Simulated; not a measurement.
# CaF2 (Fluorite): lattice thermal conductivity against temperature, fitted and tested on a withheld row

System: CaF2 (Fluorite), 1 Ca and 2 F in the cell, space group Fm-3m. Cell as run: a = 3.846, b = 3.846, c = 3.846 Å, angles 60.0, 60.0, 60.0°, 3 atoms. From the study “CaF2 (Fluorite, Fm-3m): lattice thermal conductivity”.

Method: DFT r2SCAN, scalar-relativistic, plane waves, PAW. Settings shared by all rows: cutoff 500 eV, 6×6×6 k-mesh, fixed occupations, third order supercell 3×3×3, pair cutoff 4.61 Å, distances inside cutoff 4, atoms in the supercell 81, q-mesh of the transport sums 19×19×19, isotopes natural, dipole term asked on, 6×6×6 q-mesh. The program's warnings: phonon interpolation lacks quadrupole term and rigid motions undeclared. A measured thermal conductivity near room temperature is 9.76 W/m/K (arXiv:1611.05481); the calculated 12.1 W/m/K differs by +24 %. Four-phonon, defect and boundary scattering, which are left out, would lower the calculated value; thermal expansion is left out too. The conductivities include the coherence part between close branches; the shares for grains, isotopes, branches and paths are of the relaxation-time populations alone. Cubic couplings among atoms farther apart than the pair cutoff are dropped, and neither the cutoff nor the q-mesh was shown to be converged here.

Computed values, one withheld:

```
temperature (K)  lattice thermal conductivity (W/m/K)
            100                                 44.31
            150                                 25.22
            200                                 18.26
            300                                 12.11
            400                                  9.19
            500                                     ?
            600                                  6.32
            800                                  4.90
```

What lattice thermal conductivity should the row at temperature = 500 K hold? Fit a suitable law to the other rows.

**Law.** When phonons scatter mainly on other phonons, their number grows with T and κ falls roughly as 1/T at high temperature, a straight line of ln κ against ln T. Only rows from 300 K up are used. In symbols, ln κ = c0 + c1 ln T, with lattice thermal conductivity in W/m/K.

**Fit.** Least squares on 4 rows: the means are 6.1942 for ln T and 2.03625 for ln κ; the sums about the means are Sxx = 0.563159 and Sxy = -0.519605. So c1 = Sxy/Sxx = -0.92266 and c0 = 2.03625 − c1 × 6.1942 = 7.7514.

```
temperature (K)    ln T    ln κ  computed     fit  computed − fit
            300  5.7038  2.4940     12.11  12.046           0.064
            400  5.9915  2.2181      9.19   9.238          -0.048
            600  6.3969  1.8437      6.32   6.355          -0.035
            800  6.6846  1.5892      4.90   4.873           0.027
```

The exponent is c1 = -0.923, against −1 for the simple law.

**Prediction.** At temperature = 500 K, ln T = 6.2146, the fit gives ln κ = 2.0174, so the law predicts 7.519 W/m/K. The computed value is 7.46 W/m/K, 0.059 below the prediction (0.8 % of it). The row lies between fitted rows, so this is an interpolation.

Run time: 9.1 min on 1 × NVIDIA GB200 with 18 threads of Arm Neoverse V2, shared host (finite-displacement phonons and thermal conductivity, r2SCAN, CaF2, 3 atoms in the unit cell, k-mesh 6×6×6, cutoff 500 eV, q-mesh 6×6×6, third-order supercell 3×3×3, dense mesh 19×19×19).

[Logs are printed without paths, hosts, clocks, repeated set-up lines and the standing remarks that a program may print on its own settings, such as how far it seeks lower states.]

[Hosts, paths, dates, database ids (printed as entryN), source tags and the programs' standing remarks are cut or masked in the printed files.]

[A step with changed settings may run another functional than the one named; its input shows which.]
